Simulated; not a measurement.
# Optical spectrum of ZrCl (model structure), level by level

Aim: to see which settings the spectrum of ZrCl (model structure) depends on, and what each costs. The cell was made here by substitution or stacking, whether or not such a phase is known.

Program: an electronic-structure code. Level of theory: DFT, PBE, plane-wave PAW, default files, scalar-relativistic, independent-particle optical response without local fields. Results are calculated unless marked as measured.

Report form: the programs' logs are mostly left out.

### Step 1. Starting point

The cell holds 4 atoms: 2 Zr and 2 Cl. Its edges and angles: a = 3.265 Å, b = 3.265 Å, c = 35.786 Å, α = 90.0°, β = 90.0°, γ = 120.0°. All Br replaced by Cl in a single layer of ZrBr. Vacuum lies along c. The height across the vacuum is the one that the program set for its solve, not the one typed.

### Step 2. Relaxation

The structure was built or cut out here, so it is relaxed before any spectrum is computed.

This step: DFT, PBE, plane-wave PAW, default files, scalar-relativistic, relaxation.

The input, input.yaml:

```yaml
crystal:
  lattice:
    - [3.2646886, 0.0, 0.0]
    - [-1.63234431, 2.82730327, 0.0]
    - [0.0, 0.0, 22.34130055]
  atoms:
    - { symbol: Zr, position: [0.0, 0.0, 0.55217765] }
    - { symbol: Zr, position: [0.33333333, 0.66666667, 0.44782235] }
    - { symbol: Cl, position: [0.0, 0.0, 0.36587472] }
    - { symbol: Cl, position: [0.33333333, 0.66666667, 0.63412528] }
  periodic: [true, true, false]
kpoints:
  mp_grid: { grid: [9, 9, 1] }
scf:
  occupations: { method: fermi_dirac, width: 0.05 }
hamiltonian:
  xc: pbe
  pseudopotentials: { kind: paw }
output:
  forces: true
  stress: true
relax:
  f_tol: 0.02
  max_steps: 50
  cell: {}
```

Started as:

```console
$ dft run input.yaml --threads 4 --pin off --max-ram 8192MiB --backend cpu --events-out ev --progress --plain --runs-dir out
```

The job ended after 6.5 s (4 threads of AMD EPYC 9R14 (Zen 4), shared host; peak memory 0.72 GiB).

With the open boundary the program solves in a cell lengthened to 35.8 Å along the normal; volumes below are of that cell.

The steps of the relaxation:

| step | energy less that of the first step (eV) | largest force component (eV/Å) | volume (Å³) |
| --- | --- | --- | --- |
| 1 | 0.0000 | 1.5665 | 330.32 |
| 2 | -0.0837 | 1.3587 | 339.87 |
| 3 | -0.2193 | 0.1819 | 345.08 |
| 4 | -0.2241 | 0.0174 | 349.12 |
| 5 | -0.2244 | 0.0135 | 348.08 |
| 6* | -0.2248 | 0.0133 | 348.08 |

Relaxation steps marked * repeat the geometry before them on a plane-wave basis chosen anew for their cell, so energy and pressure can jump there.

Forces are held to the 12 operations that the run works with; a distortion that breaks them can't arise in this run.

| cell as run | before | after | change |
| --- | --- | --- | --- |
| a (Å) | 3.265 | 3.351 | +2.7 % |
| b (Å) | 3.265 | 3.351 | +2.7 % |

The atoms that moved most (Å, along periodic axes as changes of fractional coordinates times the final cell, across vacuum about the mean position):

| atom | dx | dy | dz | length |
| --- | --- | --- | --- | --- |
| Zr2 | 0.000 | 0.000 | -0.092 | 0.092 |
| Zr1 | 0.000 | 0.000 | 0.092 | 0.092 |
| Cl4 | 0.000 | 0.000 | 0.061 | 0.061 |
| Cl3 | 0.000 | 0.000 | -0.061 | 0.061 |

The relaxed structure:

```xyz
4
Lattice="3.3513 0.0000 0.0000 -1.6757 2.9023 0.0000 0.0000 0.0000 35.7861" Properties=species:S:1:pos:R:3
Zr    0.0000    0.0000   12.4288
Zr    0.0000    1.9349    9.9125
Cl    0.0000    0.0000    8.1129
Cl    0.0000    1.9349   14.2284
```

The relaxation ends with a largest force component of 0.013 eV/Å.

### Step 3. Spectrum

The spectrum is a sum over vertical transitions between filled and empty bands at the fixed density, so many empty bands are needed.

This step: DFT, PBE, plane-wave PAW, default files, scalar-relativistic, independent-particle optical response without local fields.

The input, input.yaml:

```yaml
crystal:
  lattice:
    - [3.3513234838, 5.9e-09, 0.0]
    - [-1.675661747, 2.9023312703, 0.0]
    - [0.0, 0.0, 21.12]
  atoms:
    - { symbol: Zr, position: [0.0, 0.0, 0.5595733213] }
    - { symbol: Zr, position: [0.3333333333, 0.6666666667, 0.4404266787] }
    - { symbol: Cl, position: [0.0, 0.0, 0.3552220113] }
    - { symbol: Cl, position: [0.3333333333, 0.6666666667, 0.6447779887] }
kpoints:
  mp_grid: { grid: [12, 12, 1] }
scf:
  occupations: { method: fermi_dirac, width: 0.05 }
hamiltonian:
  xc: pbe
  pseudopotentials: { kind: paw }
output:
  optics:
    e_range: [0, 10]
    de: 0.05
    sigma: 0.1
    drude_damping: 0.03
    nscf_kmesh: { grid: [21, 21, 1] }
    bands: { spectra_wanted_up_to: 10 }
```

Run time: 29 s. Hardware: 4 threads; peak memory 1.5 GiB.

This step gave:

- strongest absorbance peak: 7.969 eV
- peak absorbance: 17.34 %
- bands summed: 56
- spectra valid up to: 15.50 eV
- program's estimate of the k-sum error in Im epsilon: 0.41 %
- electrons in the f-sum: 29.49

The absorbance of the free sheet, E ∥ x or y has structure finer than the step of the table below, so its rows give means over 0.25 eV, whole bins alone (the curve runs from 0.3 to 10 eV). Peaks (eV: height): 1.100: 12.6, 1.850: 16.9, 4.200: 16.9, 5.600: 13.5, 7.500: 16.1, 7.950: 17.3, 8.700: 16.5.

Table of absorbance of the free sheet, E ∥ x or y by photon energy; means over each step:

| photon energy (eV) | absorbance of the free sheet, E ∥ x or y (%) |
| --- | --- |
| 0.50 | 3.09 |
| 0.75 | 5.30 |
| 1.00 | 10.5 |
| 1.25 | 9.84 |
| 1.50 | 10.3 |
| 1.75 | 13.9 |
| 2.00 | 12.2 |
| 2.25 | 8.12 |
| 2.50 | 5.84 |
| 2.75 | 6.25 |
| 3.00 | 6.46 |
| 3.25 | 5.24 |
| 3.50 | 4.60 |
| 3.75 | 8.39 |
| 4.00 | 12.7 |
| 4.25 | 16.1 |
| 4.50 | 12.6 |
| 4.75 | 10.2 |
| 5.00 | 11.1 |
| 5.25 | 12.1 |
| 5.50 | 12.5 |
| 5.75 | 10.5 |
| 6.00 | 4.78 |
| 6.25 | 4.11 |
| 6.50 | 5.45 |
| 6.75 | 6.31 |
| 7.00 | 10.2 |
| 7.25 | 12.4 |
| 7.50 | 15.5 |
| 7.75 | 14.8 |
| 8.00 | 16.3 |
| 8.25 | 12.5 |
| 8.50 | 14.4 |
| 8.75 | 16.1 |
| 9.00 | 14.0 |
| 9.25 | 12.0 |
| 9.50 | 10.0 |
| 9.75 | 10.1 |

### Step 4. Functional LDA

The cell stays as it is, so only the potential changes with the functional.

This step: DFT, LDA, plane-wave PAW, default files, scalar-relativistic, independent-particle optical response without local fields.

Changes to input.yaml since step 3:

```diff
@@ -15,3 +15,3 @@
 hamiltonian:
-  xc: pbe
+  xc: lda
   pseudopotentials: { kind: paw }
```

Elapsed: 28 s, on 4 threads; peak memory 1.5 GiB.

Read-outs, printed or worked out from the files:

| Item | Value |
| --- | --- |
| strongest absorbance peak | 7.370 eV |
| peak absorbance | 18.03 % |
| bands summed | 55 |
| spectra valid up to | 15.09 eV |
| program's estimate of the k-sum error in Im epsilon | 0.42 % |
| electrons in the f-sum | 29.40 |

The absorbance of the free sheet has structure finer than the step of the table below, so its rows give means over 0.5 eV, whole bins alone (the curve runs from 0.3 to 10 eV). Peaks (eV: height): base run 1.10: 12.6, 1.85: 16.9, 4.20: 16.9, 5.60: 13.5, 7.50: 16.1, 7.95: 17.3, 8.70: 16.5; functional LDA 1.80: 16.9, 4.15: 16.9, 5.20: 13.6, 7.35: 18.0, 7.85: 17.7, 8.70: 16.8, 9.85: 12.7.

The runs together. The absorbance of the free sheet by photon energy; means over each step:

| photon energy (eV) | base run (%) | functional LDA (%) |
| --- | --- | --- |
| 1.0 | 9.52 | 9.72 |
| 1.5 | 10.3 | 10.9 |
| 2.0 | 12.3 | 11.8 |
| 2.5 | 6.32 | 6.33 |
| 3.0 | 6.29 | 6.21 |
| 3.5 | 5.20 | 5.78 |
| 4.0 | 12.9 | 14.1 |
| 4.5 | 12.8 | 12.3 |
| 5.0 | 11.1 | 11.8 |
| 5.5 | 12.4 | 12.0 |
| 6.0 | 5.51 | 4.95 |
| 6.5 | 5.19 | 5.86 |
| 7.0 | 9.63 | 11.5 |
| 7.5 | 14.8 | 16.1 |
| 8.0 | 15.2 | 15.0 |
| 8.5 | 14.4 | 14.6 |
| 9.0 | 14.1 | 13.7 |
| 9.5 | 10.3 | 10.5 |

The strongest peak goes from 7.97 to 7.37 eV, at about the same cost.

### Step 5. What came out

```yaml
strongest_absorbance_peak: 7.97 eV
peak_absorbance: 17.3 %
```

**Reading.** In the base run the highest peak of the absorbance, the carriers’ rise at the lowest energies apart, is 17.3 % of normally incident light, at 7.97 eV (E ∥ x, up to 10 eV). The carriers' damping of 0.03 eV is typed, not computed; it shapes the response at the lowest energies. The run has no spin polarisation; magnetic order or correlation, untested here, could change the spectrum. In the base run the cell is 21.1 Å high, and the in-plane polarisability is (ε − 1) times that height over 4π; a run in another cell uses its own height. The Fermi-Dirac width of 0.05 eV acts as an electron temperature of 580 K in the carriers' term.

[Logs are printed without paths, hosts, clocks, repeated set-up lines and the standing remarks that a program may print on its own settings, such as how far it seeks lower states.]

[Hosts, paths, dates, database ids (printed as entryN), source tags and the programs' standing remarks are cut or masked in the printed files.]
